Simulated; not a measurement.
**Ca_i (8-fold void) in CaO (Fm-3m), charge 0**

Wanted: the geometry of Ca_i (8-fold void) at charge 0 in CaO (Fm-3m), and the states that it brings. We take a cell of 54 host atoms with 1 Ca put in.

Method: plane-wave PAW DFT, r2SCAN; relaxation and single points of a defect supercell.

### 1. Starting point

The cell holds 55 atoms: 28 Ca and 27 O. Cell: a = 10.173 Å, b = 10.173 Å, c = 10.173 Å, α = 60.0°, β = 60.0°, γ = 60.0°. It derives from CaO (space group Fm-3m). Nearest the centre at fractional (0.083, 0.750, 0.750): Ca55 at 0.00 Å, O54 at 2.08 Å, Ca17 at 2.08 Å, Ca5 at 2.08 Å, O16 at 2.08 Å, O12 at 2.08 Å, Ca13 at 2.08 Å, Ca35 at 2.08 Å.

Coordinates:

```xyz
55
Lattice="0.0000 7.1931 7.1931 7.1931 0.0000 7.1931 7.1931 7.1931 0.0000" Properties=species:S:1:pos:R:3 pbc="T T T"
Ca    0.0000    0.0000    0.0000
O     2.3977    2.3977    2.3977
Ca    2.3977    2.3977    0.0000
O     4.7954    4.7954    2.3977
Ca    4.7954    4.7954    0.0000
O     7.1931    7.1931    2.3977
Ca    2.3977    0.0000    2.3977
O     4.7954    2.3977    4.7954
Ca    4.7954    2.3977    2.3977
O     7.1931    4.7954    4.7954
Ca    7.1931    4.7954    2.3977
O     9.5908    7.1931    4.7954
Ca    4.7954    0.0000    4.7954
O     7.1931    2.3977    7.1931
Ca    7.1931    2.3977    4.7954
O     9.5908    4.7954    7.1931
Ca    9.5908    4.7954    4.7954
O    11.9885    7.1931    7.1931
Ca    0.0000    2.3977    2.3977
O     2.3977    4.7954    4.7954
Ca    2.3977    4.7954    2.3977
O     4.7954    7.1931    4.7954
Ca    4.7954    7.1931    2.3977
O     7.1931    9.5908    4.7954
Ca    2.3977    2.3977    4.7954
O     4.7954    4.7954    7.1931
Ca    4.7954    4.7954    4.7954
O     7.1931    7.1931    7.1931
Ca    7.1931    7.1931    4.7954
O     9.5908    9.5908    7.1931
Ca    4.7954    2.3977    7.1931
O     7.1931    4.7954    9.5908
Ca    7.1931    4.7954    7.1931
O     9.5908    7.1931    9.5908
Ca    9.5908    7.1931    7.1931
O    11.9885    9.5908    9.5908
Ca    0.0000    4.7954    4.7954
O     2.3977    7.1931    7.1931
Ca    2.3977    7.1931    4.7954
O     4.7954    9.5908    7.1931
Ca    4.7954    9.5908    4.7954
O     7.1931   11.9885    7.1931
Ca    2.3977    4.7954    7.1931
O     4.7954    7.1931    9.5908
Ca    4.7954    7.1931    7.1931
O     7.1931    9.5908    9.5908
Ca    7.1931    9.5908    7.1931
O     9.5908   11.9885    9.5908
Ca    4.7954    4.7954    9.5908
O     7.1931    7.1931   11.9885
Ca    7.1931    7.1931    9.5908
O     9.5908    9.5908   11.9885
Ca    9.5908    9.5908    9.5908
O    11.9885   11.9885   11.9885
Ca   10.7896    5.9942    5.9942
```

The host's dielectric constants go in as inputs: 3.85 for the electrons alone, 16.67 with the ions, computed on the host (DFPT, PBEsol, on the r2SCAN cell), and a cell off the functional's own equilibrium shifts the ionic part.

The cell's shortest repeat is 10.2 Å.

The total moment is held at 2 μB.

### 2. Relaxing the atoms, r2SCAN

Each atom starts 0.05 Å or so off its site in a random direction: a symmetric start keeps its symmetry, and would miss off-centre moves and Jahn–Teller distortions. Forces are taken at one point at (¼, ¼, ¼). The moment is locked at 2 μB to get this spin state; other moments, where tried, are runs of their own.

Contents of q0_M2.relax/input.yaml:

```yaml
crystal:
  lattice:
    - [0.0, 2.39769239, 2.39769239]
    - [2.39769239, 0.0, 2.39769239]
    - [2.39769239, 2.39769239, 0.0]
  atoms:
    - { symbol: Ca, position: [0.0, 0.0, 0.0] }
    - { symbol: O, position: [0.5, 0.5, 0.5] }
  supercell: [3, 3, 3]
  defects: [{ interstitial: { symbol: Ca, position: [0.083333, 0.75, 0.75] } }]
basis:
  ecutwfc: 500
  xc_grid: 2
hamiltonian:
  xc: r2scan
  pseudopotentials: { kind: paw, paw: { folder: soft_1 } }
kpoints:
  mp_grid: { grid: [1, 1, 1], shift: [0.25, 0.25, 0.25] }
magnetization:
  spin_polarized: true
  initial_magnetization: 2
  spin_locking: { lock_magnetization: hard }
scf:
  occupations: { method: fixed }
  max_iter: 80
output:
  forces: true
  charged_corrections: { epsilon: 3.85, static_epsilon: 16.67 }
relax:
  f_tol: 0.02
  max_steps: 80
  random_displacement: { amplitude: 0.05, seed: 226 }
checkpoint:
  write: "../q0_M2.relax.run"
  compress: false
  write_wavefunctions: true
  write_every: 100000
```

Command:

```
$ dft run input.yaml --threads 8 --pin off --max-ram 15073MiB --backend cpu --events-out ev --progress --plain --runs-dir out
```

Numbers of over 12 decimals in the logs are rounded to 6 here.

What it wrote:

```text
[... repeated set-up lines and file paths are left out, and long positions are rounded to six places ...]
Warning: This run holds its total moment fixed (magnetization.spin_locking.lock_magnetization: hard) and mixes its density by anderson or broyden (scf.mixing.algorithm, typed or taken by auto). [...]
Engine: dft, aarch64-unknown-linux-gnu
Pseudopotentials: kind: paw
Pseudopotential: Ca, paw, valence charge 10, recommended cutoff 500 eV (meta_gga), soft_1/Ca.paw
Pseudopotential: O, paw, valence charge 6, recommended cutoff 500 eV (meta_gga), soft_1/O.paw
Functional definition: r2SCAN
  parameter k0 = 0.174
  parameter k1 = 0.065
  parameter a1 = 4.9479
  exchange = r2scan_x(k0 = k0, k1 = k1, a1 = a1)
  correlation = r2scan_c
Crystal: 55 atoms, lattice volume = 744.345 Å³
Basis set: ecut = 500 eV, 18883 PW (Γ), exchange–correlation on 150×150×150 points (8 copies of the dense FFT grid, shifted against one another)
Bands: 277, of which v1, the nominal top of the filled ones, is band 221 counted from 1 (220 counted from 0)
Symmetry: 1 space group operations
k-points: 1
Non-local potential: Ca, projectors of the file, l = 0: 3, l = 1: 2, l = 2: 2
Non-local potential: O, projectors of the file, l = 0: 2, l = 1: 2, l = 2: 1
PAW form: soft (Blöchl's): semilocal exchange-correlation on the pseudo side does not see the compensation charge
PAW frozen core: Ca, regenerated for the run's functional (the file was generated under x = pbe(κ = 0.804, μ = 0.219515), c = pbe(β = 0.066725))
PAW frozen core: O, regenerated for the run's functional (the file was generated under x = pbe(κ = 0.804, μ = 0.219515), c = pbe(β = 0.066725))
PAW one-centre angular grid: Ca, 302 points (default); XC on 160 Gauss nodes
PAW one-centre angular grid: O, 302 points (default); XC on 160 Gauss nodes
Initial density: superposition of atomic densities (chi_scale 0.1, normalization cell, long waves kept (reshape's long-wave potential 0.29 eV rms))
Starting moments: Σ|m| = 2 μB on 55 of 55 sites
Initial wavefunctions: pseudopotential atomic-orbital guess
Functional: x = r2scan, c = r2scan; τ floored in thin density (d = 2e-4 eV/Å³)
SCF iter   1: F=—  HF=-66472.494281 eV  |F-HF|=—  |Δ(HF+E_count)|=         —  Δρ=6.51e-2 (↑6.25e-2 ↓6.51e-2)  dr2=2.58e2  dr2_τ=1.65e0  dr2_m=1.26e-1  M=2.000 μB ∫|m|=2.053 μB  β_m=1.20  ethr=3.10e-3  ⟨swp⟩=8.0  Hψ=3338  notcnv=0  defer=104
preconditioner: auto → Resta (q_TF=auto, 2.501 Å⁻¹)  ε∞=3.2  [insulator: Δε(μ)=0.146 eV  Ē_g=17.952 eV  n_scr=180 (ndim 8)  ℏωp=26.5 eV  f_vac=0.000  ε∞_Penn≈3.2]
spin=Collinear: Resta preconditioning applied to the charge; magnetization (m = ρ↑ − ρ↓) channel mixes plain (no charge-response kernel on spin).
SCF iter   2: F=—  HF=-66445.412906 eV  |F-HF|=—  |Δ(HF+E_count)|=    2.71e1  Δρ=2.06e-2 (↑1.96e-2 ↓2.06e-2)  dr2=1.20e1  dr2_τ=1.29e0  dr2_m=2.33e-1  M=2.000 μB ∫|m|=2.113 μB  β_m=1.20  ethr=3.10e-3  ⟨swp⟩=6.5  Hψ=1778  notcnv=0  defer=110  κ⁻¹=1.0e0(r=1)
SCF iter   3: F=—  HF=-66446.461755 eV  |F-HF|=—  |Δ(HF+E_count)|=    1.05e0  Δρ=1.40e-2 (↑1.38e-2 ↓1.40e-2)  dr2=6.41e0  dr2_τ=5.96e-2  dr2_m=4.06e-3  M=2.000 μB ∫|m|=2.077 μB  β_m=1.20  ethr=2.71e-3  ⟨swp⟩=2.0  Hψ=606  notcnv=0  defer=108  κ⁻¹=9.4e-3(r=2)
SCF iter   4: F=—  HF=-66447.386060 eV  |F-HF|=—  |Δ(HF+E_count)|=   9.24e-1  Δρ=7.36e-3 (↑7.36e-3 ↓7.25e-3)  dr2=1.69e0  dr2_τ=2.07e-2  dr2_m=3.14e-3  M=2.000 μB ∫|m|=2.041 μB  β_m=1.20  ethr=1.45e-3  ⟨swp⟩=2.0  Hψ=908  notcnv=0  defer=108  κ⁻¹=2.9e-3(r=3)
SCF iter   5: F=—  HF=-66447.857278 eV  |F-HF|=—  |Δ(HF+E_count)|=   4.71e-1  Δρ=3.52e-3 (↑3.41e-3 ↓3.52e-3)  dr2=2.18e-1  dr2_τ=5.21e-3  dr2_m=2.37e-3  M=2.000 μB ∫|m|=2.053 μB  β_m=1.20  ethr=3.82e-4  ⟨swp⟩=4.0  Hψ=890  notcnv=0  defer=108  κ⁻¹=3.4e-4(r=4)
SCF iter   6: F=—  HF=-66447.910221 eV  |F-HF|=—  |Δ(HF+E_count)|=   5.29e-2  Δρ=1.74e-3 (↑1.68e-3 ↓1.74e-3)  dr2=5.38e-2  dr2_τ=1.25e-3  dr2_m=7.07e-4  M=2.000 μB ∫|m|=2.049 μB  β_m=1.20  ethr=4.93e-5  ⟨swp⟩=4.0  Hψ=843  notcnv=0  defer=108  κ⁻¹=9.7e-5(r=5)
SCF iter   7: F=—  HF=-66447.924359 eV  |F-HF|=—  |Δ(HF+E_count)|=   1.41e-2  Δρ=5.78e-4 (↑5.35e-4 ↓5.78e-4)  dr2=7.46e-3  dr2_τ=1.87e-4  dr2_m=1.57e-4  M=2.000 μB ∫|m|=2.051 μB  β_m=1.20  ethr=1.22e-5  ⟨swp⟩=3.5  Hψ=916  notcnv=0  defer=108  κ⁻¹=2.9e-5(r=6)
SCF iter   8: F=—  HF=-66447.929666 eV  |F-HF|=—  |Δ(HF+E_count)|=   5.31e-3  Δρ=2.25e-4 (↑2.25e-4 ↓2.24e-4)  dr2=6.77e-4  dr2_τ=3.54e-5  dr2_m=4.40e-6  M=2.000 μB ∫|m|=2.052 μB  β_m=1.20  ethr=1.69e-6  ⟨swp⟩=3.0  Hψ=932  notcnv=0  defer=108  κ⁻¹=1.4e-6(r=7)
SCF iter   9: F=—  HF=-66447.930298 eV  |F-HF|=—  |Δ(HF+E_count)|=   6.32e-4  Δρ=1.27e-4 (↑1.27e-4 ↓1.27e-4)  dr2=1.85e-4  dr2_τ=1.17e-5  dr2_m=2.34e-6  M=2.000 μB ∫|m|=2.051 μB  β_m=1.20  ethr=1.53e-7  ⟨swp⟩=2.5  Hψ=832  notcnv=0  defer=108  κ⁻¹=3.3e-7(r=8)
SCF iter  10: F=—  HF=-66447.930569 eV  |F-HF|=—  |Δ(HF+E_count)|=   2.71e-4  Δρ=4.79e-5 (↑4.66e-5 ↓4.79e-5)  dr2=2.54e-5  dr2_τ=1.37e-6  dr2_m=2.26e-7  M=2.000 μB ∫|m|=2.050 μB  β_m=1.20  ethr=4.19e-8  ⟨swp⟩=2.5  Hψ=895  notcnv=0  defer=108  κ⁻¹=3.6e-6(r=8)
SCF iter  11: F=-66447.930592 eV  HF=-66447.930590 eV  |F-HF|=2.39e-6  |Δ(HF+E_count)|=   2.09e-5  Δρ=2.13e-5 (↑2.13e-5 ↓2.06e-5)  dr2=5.42e-6  dr2_τ=1.96e-7  dr2_m=3.92e-8  M=2.000 μB ∫|m|=2.050 μB  ethr=2.26e-9  ⟨swp⟩=4.0  Hψ=1450  notcnv=0
SCF 1 converged in 11 iterations: F = -66447.930592 eV  dr2 = 5.42e-6
  greatest PAW one-centre occupation: 0.995 electrons in one spin orbital (limit 2), on the Ca atom at site 54 (counted from 0), in its partial waves of l = 0
relax step   1: F+E_penalty+E_count = -66447.93059221 eV  Δ(F+E_penalty+E_count) = +0.000e0 eV  max|allowed force component| = 4.975e0 eV/Å  Δτ_max = 0.0000 Å  (11 SCF iters, dr2 threshold 1.00e-5 eV, accepted)
[... the SCF cycles and remarks between the steps are left out from here to the last step ...]
relax step   2: F+E_penalty+E_count = -66452.29229872 eV  Δ(F+E_penalty+E_count) = -4.362e0 eV  max|allowed force component| = 2.019e0 eV/Å  Δτ_max = 0.1949 Å  (9 SCF iters, dr2 threshold 1.00e-4 eV, accepted)
relax step   3: F+E_penalty+E_count = -66453.20587592 eV  Δ(F+E_penalty+E_count) = -9.136e-1 eV  max|allowed force component| = 7.468e-1 eV/Å  Δτ_max = 0.1824 Å  (8 SCF iters, dr2 threshold 1.00e-4 eV, accepted)
relax step   4: F+E_penalty+E_count = -66453.78896349 eV  Δ(F+E_penalty+E_count) = -5.831e-1 eV  max|allowed force component| = 1.543e-1 eV/Å  Δτ_max = 0.1066 Å  (8 SCF iters, dr2 threshold 7.63e-5 eV, accepted)
relax step   5: F+E_penalty+E_count = -66453.80473837 eV  Δ(F+E_penalty+E_count) = -1.577e-2 eV  max|allowed force component| = 7.938e-2 eV/Å  Δτ_max = 0.0144 Å  (8 SCF iters, dr2 threshold 1.49e-6 eV, accepted)
relax step   6: F+E_penalty+E_count = -66453.80126819 eV  Δ(F+E_penalty+E_count) = +3.470e-3 eV  max|allowed force component| = 2.666e-1 eV/Å  Δτ_max = 0.0423 Å  (10 SCF iters, rejected (line search))
relax step   7: F+E_penalty+E_count = -66453.80863073 eV  Δ(F+E_penalty+E_count) = -3.892e-3 eV  max|allowed force component| = 2.727e-2 eV/Å  Δτ_max = 0.0181 Å  (10 SCF iters, accepted)
SCF iter   1: F=—  HF=-66453.806144 eV  |F-HF|=—  |Δ(HF+E_count)|=         —  Δρ=1.44e-4 (↑1.44e-4 ↓1.39e-4)  dr2=7.53e-4  dr2_τ=1.10e-3  dr2_m=2.77e-6  M=2.000 μB ∫|m|=2.149 μB  β_m=1.20  ethr=2.07e-6  ⟨swp⟩=5.0  Hψ=970  notcnv=0  defer=107
SCF iter   2: F=—  HF=-66453.807532 eV  |F-HF|=—  |Δ(HF+E_count)|=   1.39e-3  Δρ=8.04e-5 (↑7.86e-5 ↓8.04e-5)  dr2=2.44e-4  dr2_τ=3.70e-6  dr2_m=1.84e-7  M=2.000 μB ∫|m|=2.149 μB  β_m=1.20  ethr=1.70e-7  ⟨swp⟩=2.0  Hψ=1034  notcnv=0  defer=107  κ⁻¹=1.0e0(r=1)
SCF iter   3: F=—  HF=-66453.807470 eV  |F-HF|=—  |Δ(HF+E_count)|=   6.17e-5  Δρ=4.33e-5 (↑4.29e-5 ↓4.33e-5)  dr2=5.37e-5  dr2_τ=9.36e-7  dr2_m=5.80e-8  M=2.000 μB ∫|m|=2.149 μB  β_m=1.20  ethr=5.53e-8  ⟨swp⟩=2.5  Hψ=799  notcnv=0  defer=98  κ⁻¹=5.8e-2(r=2)
SCF iter   4: F=—  HF=-66453.808969 eV  |F-HF|=—  |Δ(HF+E_count)|=   1.50e-3  Δρ=2.00e-5 (↑1.98e-5 ↓2.00e-5)  dr2=8.43e-6  dr2_τ=2.18e-7  dr2_m=3.45e-9  M=2.000 μB ∫|m|=2.149 μB  β_m=1.20  ethr=1.21e-8  ⟨swp⟩=2.0  Hψ=821  notcnv=0  defer=98  κ⁻¹=2.5e-3(r=3)
SCF iter   5: F=—  HF=-66453.808969 eV  |F-HF|=—  |Δ(HF+E_count)|=   8.48e-8  Δρ=7.95e-6 (↑7.95e-6 ↓7.74e-6)  dr2=1.00e-6  dr2_τ=4.14e-8  dr2_m=1.10e-8  M=2.000 μB ∫|m|=2.149 μB  β_m=1.20  ethr=1.91e-9  ⟨swp⟩=2.0  Hψ=839  notcnv=0  defer=98  κ⁻¹=5.2e-4(r=4)
SCF iter   6: F=—  HF=-66453.808969 eV  |F-HF|=—  |Δ(HF+E_count)|=   1.20e-7  Δρ=4.02e-6 (↑3.79e-6 ↓4.02e-6)  dr2=2.78e-7  dr2_τ=1.01e-8  dr2_m=1.29e-9  M=2.000 μB ∫|m|=2.149 μB  β_m=1.20  ethr=2.26e-10  ⟨swp⟩=2.0  Hψ=756  notcnv=0  defer=98  κ⁻¹=7.6e-5(r=5)
SCF iter   7: F=—  HF=-66453.808969 eV  |F-HF|=—  |Δ(HF+E_count)|=   4.19e-8  Δρ=1.55e-6 (↑1.55e-6 ↓1.44e-6)  dr2=3.93e-8  dr2_τ=1.59e-9  dr2_m=1.03e-9  M=2.000 μB ∫|m|=2.149 μB  β_m=1.20  ethr=2.26e-11  ⟨swp⟩=3.0  Hψ=1446  notcnv=0  κ⁻¹=3.0e-5(r=6)
SCF iter   8: F=-66453.808969 eV  HF=-66453.808969 eV  |F-HF|=1.44e-9  |Δ(HF+E_count)|=   1.17e-8  Δρ=8.19e-7 (↑8.16e-7 ↓8.19e-7)  dr2=1.04e-8  dr2_τ=3.68e-10  dr2_m=3.17e-11  M=2.000 μB ∫|m|=2.149 μB  ethr=8.88e-12  ⟨swp⟩=2.5  Hψ=1006  notcnv=0
SCF 8 converged in 8 iterations: F = -66453.808969 eV  dr2 = 1.04e-8
relax step   8: F+E_penalty+E_count = -66453.80896950 eV  Δ(F+E_penalty+E_count) = -3.388e-4 eV  max|allowed force component| = 1.191e-2 eV/Å  Δτ_max = 0.0032 Å  (8 SCF iters, accepted)
NSCF: frozen V_eff on 1 k-points
the band table was solved once a step of the walk had ended and its energy, with any forces and stress, was formed, with the checks that follow a solve (2506 applications of the Hamiltonian). They found nothing against the state; [...]
iter 1 solved again at ethr=2.38e-12 eV; its pass at ethr=3.10e-3 eV (dr2=1.05e-8 eV) is discarded
SCF iter   1: F=—  HF=-66453.808969 eV  |F-HF|=—  |Δ(HF+E_count)|=         —  Δρ=8.20e-7 (↑8.17e-7 ↓8.20e-7)  dr2=1.04e-8  dr2_τ=3.68e-10  dr2_m=3.24e-11  M=2.000 μB ∫|m|=2.149 μB  β_m=1.20  ethr=2.38e-12  ⟨swp⟩=3.0  Hψ=1981  notcnv=0
SCF iter   2: F=-66453.808969 eV  HF=-66453.808969 eV  |F-HF|=1.63e-9  |Δ(HF+E_count)|=   1.44e-9  Δρ=5.99e-7 (↑5.99e-7 ↓5.99e-7)  dr2=5.44e-9  dr2_τ=2.15e-10  dr2_m=2.67e-12  M=2.000 μB ∫|m|=2.149 μB  ethr=2.36e-12  ⟨swp⟩=2.0  Hψ=1004  notcnv=0
SCF 9 converged in 2 iterations: F = -66453.808969 eV  dr2 = 5.44e-9
NSCF: frozen V_eff on 1 k-points
the band table was solved once a step of the walk had ended and its energy, with any forces and stress, was formed, with the checks that follow a solve (1767 applications of the Hamiltonian). They found nothing against the state; [...]
SCF converged after 2 iterations
Stability not checked: this state was not tested for a lower state beside it, because the mixer in use, unlike msr1, does not test its closes by its own steps (another_mixer; see scf.mixing.algorithm and scf.lower_state_search)
Magnetization: 2.0000 μB (222.0000 up, 220.0000 down)
Absolute magnetization: 2.1533 μB (∫|ρ↑−ρ↓|, with the PAW one-centre terms)
Spin contamination: 0.0012 ħ² per cell (⟨S²⟩ above its minimum at these occupations)
Per-site moments (μB) at R_I (Å): [(0.019853, 0.978249), (-0.000981792, 0.978810), (0.019713, 0.977568), [... 52 left out ...]
Free energy (F): -66453.808969 eV
Harris-Foulkes:  -66453.808969 eV  (|F-HF|=1.63e-9)
Internal energy: -66453.808969 eV  (E = F + TS)
E sigma→0 (E₀):  -66453.808969 eV
Fermi energy:    12.153539 (↑ 12.153539, ↓ 7.617835) eV
--- Per-component energies (eV) ---
  E_band       = -3008.106560
  E_kinetic    = 11820.704480
  E_local      = -24435.429167  (includes V_loc(G=0)·N_el)
  E_nonlocal   = 3908.533760
  E_hartree    = 8135.080748
  E_xc         = -5541.536362
  E_vxc        = -7889.187901  (∫ρ·V_xc dr)
  E_paw        = -28841.259755  (= ΣΔE_a)
  E_vpaw       = -3165.907241  (= ΣTr[D̂ρ^β])
  E_aug_tail   = 0.007257  (compensation charges beyond the density's cutoff)
  E_vtau       = 483.010588  (kinetic-family band-sum trace: ∫τ·v_τ [+ j·A + Jᵃ·Aᵃ] dr)
  E_ewald      = -31492.868885
  E_core_change = -7.041045  (= ΣΔE_core)
  E_smearing   = -0.000000  (= −TS)
  E_closure    = -0.000000  (closes the sum)
  Σ components = -66453.808969   (vs F -66453.808969, Δ=0.00e0)
--- Forces (eV/Å), atoms counted from 1 ---
  atom   1  Ca     0.00553764     0.00052272     0.00038048
  atom   2  O     -0.00087322    -0.00048811    -0.00001565
  [... 2 atoms left out ...]
  atom   5  Ca    -0.00249023    -0.00178306    -0.00428492
  [... 6 atoms left out ...]
  atom  12  O     -0.00527110     0.00469472    -0.00426016
  atom  13  Ca    -0.00519078    -0.00294408    -0.00311589
  [... 2 atoms left out ...]
  atom  16  O     -0.00587157    -0.00115719     0.00459469
  atom  17  Ca     0.00233080     0.00411839     0.00100226
  atom  18  O      0.00087312     0.00403901     0.00566254
  [... 16 atoms left out ...]
  atom  35  Ca    -0.00246912    -0.00145308    -0.00480732
  [... 12 atoms left out ...]
  atom  48  O     -0.00222607    -0.00116289     0.00224807
  [... 5 atoms left out ...]
  atom  54  O     -0.00171868     0.00014047    -0.00291762
  atom  55  Ca     0.00813031    -0.00752289    -0.00509038
  max |Σ_I F_I| component: 2.70e-2 eV/Å
--- Band table (eV) ---
  k-point 0 ↑: bands = ["-32.0158", "-31.5955", "-31.5935", "-31.5932", [... 269 left out ...] "15.9754", "16.0452", "16.0454", "16.2009"]
  k-point 0 ↓: bands = ["-31.8893", "-31.5106", "-31.5087", "-31.5086", [... 269 left out ...] "16.0455", "16.1118", "16.1119", "16.2818"]
--- Relaxed structure (8 steps of the walk, 7 accepted, 0 SCFs on fresh bases) ---
  F+E_penalty+E_count = -66453.80896950 eV   max|allowed force component| = 1.191e-2 eV/Å
  atoms:
    - { symbol: Ca, position: [6.47773983280621e-5, 0.000378, 0.000617] }
    - { symbol: O, position: [0.167319, 0.166443, 0.166723] }
    [... 2 atoms left out ...]
    - { symbol: Ca, position: [-0.014476, 0.045054, 0.651385] }
    [... 6 atoms left out ...]
    - { symbol: O, position: [0.170057, 0.490867, 0.835896] }
    - { symbol: Ca, position: [-0.014470, 0.651158, 0.045372] }
    [... 2 atoms left out ...]
    - { symbol: O, position: [0.169931, 0.835689, 0.491166] }
    - { symbol: Ca, position: [-0.014686, 0.650967, 0.651114] }
    - { symbol: O, position: [0.169871, 0.835526, 0.835851] }
    [... 16 atoms left out ...]
    - { symbol: Ca, position: [0.379593, 0.651101, 0.651346] }
    [... 12 atoms left out ...]
    - { symbol: O, position: [0.831743, 0.497301, 0.832805] }
    [... 5 atoms left out ...]
    - { symbol: O, position: [0.825403, 0.835695, 0.835796] }
    - { symbol: Ca, position: [0.083597, 0.748928, 0.749276] }
```

It took 5.9 min on 8 threads of Arm Neoverse N1, shared host; peak memory 3.3 GiB; 40 min of CPU time.

Step by step:

```
step  energy less that of the first step (eV)  largest force component (eV/Å)
   1                                   0.0000                          4.9751
   2                                  -4.3617                          2.0193
   3                                  -5.2753                          0.7468
   4                                  -5.8584                          0.1543
   5                                  -5.8741                          0.0794
   6                                  -5.8707                          0.2666
   7                                  -5.8780                          0.0273
   8                                  -5.8784                          0.0119
```

Relaxation step 6 was tried and not accepted.

The atoms that moved most (Å, from the sites as typed, ahead of the random displacement, the mean shift of all atoms taken out):

```
atom      dx      dy      dz  length
Ca17  -0.219  -0.220  -0.219   0.380
Ca35  -0.216   0.220   0.220   0.379
Ca13   0.220   0.220  -0.216   0.379
 Ca5   0.220  -0.216   0.219   0.379
 O12  -0.042   0.041  -0.042   0.072
 O16  -0.041  -0.042   0.040   0.071
 O54   0.040  -0.042  -0.041   0.071
 O18   0.040   0.039   0.038   0.067
```

The largest force component ends at 0.0119 eV/Å, within the tolerance of 0.02 eV/Å. The energy fell by 5.88 eV, counted from the randomly displaced start.

Neighbours of Ca55 at the end:

```
atom  distance (Å)
 O12         2.143
 O16         2.144
 O54         2.145
 O18         2.155
Ca17         2.445
Ca35         2.459
Ca13         2.459
 Ca5         2.460
```

(Part 1 of 2 ends here.)

[Logs are printed without paths, hosts, clocks, repeated set-up lines and the standing remarks that a program may print on its own settings, such as how far it seeks lower states.]

[Hosts, paths, dates, database ids (printed as entryN), source tags and the programs' standing remarks are cut or masked in the printed files.]

[A defect's name tells the site on which it was built; relaxed atoms can leave that site.]

[For some hosts the program warned that the k-mesh of the response run may be too coarse for force constants and the static dielectric constant; such warnings are not shown here.]
